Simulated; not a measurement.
Computed results, one entry a study.

## Lattice dynamics of KMgF3 (Pm-3m)

It takes space group Pm-3m (No. 221, cubic). The conventional cell has a = 3.992 Å, b = 3.992 Å, c = 3.992 Å, α = 90.00°, β = 90.00°, γ = 90.00°. Nearest to K lie 12 F at 2.82 Å. Nearest to Mg lie 6 F at 2.00 Å. F has 2 Mg at 2.00 Å and 4 K at 2.82 Å nearest. Farther neighbours and most contacts between anions are not listed.

```xyz
5
Lattice="3.9922 0.0000 0.0000 0.0000 3.9922 0.0000 0.0000 0.0000 3.9922" Properties=species:S:1:pos:R:3 pbc="T T T"
K     1.9961    1.9961    1.9961
Mg    0.0000    0.0000    0.0000
F     1.9961    0.0000    0.0000
F     0.0000    1.9961    0.0000
F     0.0000    0.0000    1.9961
```

```
method                                                  : DFT PBEsol, scalar-relativistic, plane waves, PAW; PAW set soft_1
program                                                 : unnamed code
settings of one run                                     : cutoff 420 eV, 8×8×8 k-mesh, 4×4×4 q-mesh, fixed occupations, PAW set soft 1
cost                                                    : 4 runs, 15 min in all on 4 threads of Arm Neoverse V1, shared host (the runs of this entry)
notes                                                   : The PAW files were made for PBE and serve the other functionals too. With the macroscopic field of the longitudinal modes the top of the zone-centre spectrum lies at 552 cm⁻¹, against 461 cm⁻¹ without it. These are harmonic frequencies at zero temperature: anharmonic shifts, linewidths and thermal expansion are left out.
space group after relaxation (within 0.01 Å)            : Pm-3m
volume per atom                                         : 12.7 Å³
gap on the k-mesh                                       : 7.11 eV
highest optical mode at the zone centre (no LO-TO term) : 461 cm⁻¹
top of the zone-centre spectrum with the field          : 552 cm⁻¹
lowest optical zone-centre mode                         : 142 cm⁻¹
mean high-frequency dielectric constant                 : 2.12
mean static dielectric constant                         : 7.08
largest Born charge (third of the trace)                : 2.00 e
lowest mode on the q mesh (acoustic modes at Γ apart)   : 73.5 cm⁻¹
highest frequency on the path or at a solved wavevector : 552 cm⁻¹
zero-point energy per atom                              : 47.1 meV
heat capacity at 300 K                                  : 21.7 J/(mol atoms K)
vibrational entropy at 300 K                            : 25.3 J/(mol atoms K)
Debye temperature (second moment)                       : 528 K
imaginary modes on the 4×4×4 q mesh                     : none
```

The structure is a minimum as far as tested: no mode is imaginary at the 10 irreducible wavevectors of the 4×4×4 mesh, and the softest away from the acoustic zeros lies at 74 cm⁻¹. Without the field, the optical modes at Γ span 142 to 461 cm⁻¹.

[Logs are printed without paths, hosts, clocks, repeated set-up lines and the standing remarks that a program may print on its own settings, such as how far it seeks lower states.]

[Hosts, paths, dates, database ids (printed as entryN), source tags and the programs' standing remarks are cut or masked in the printed files.]
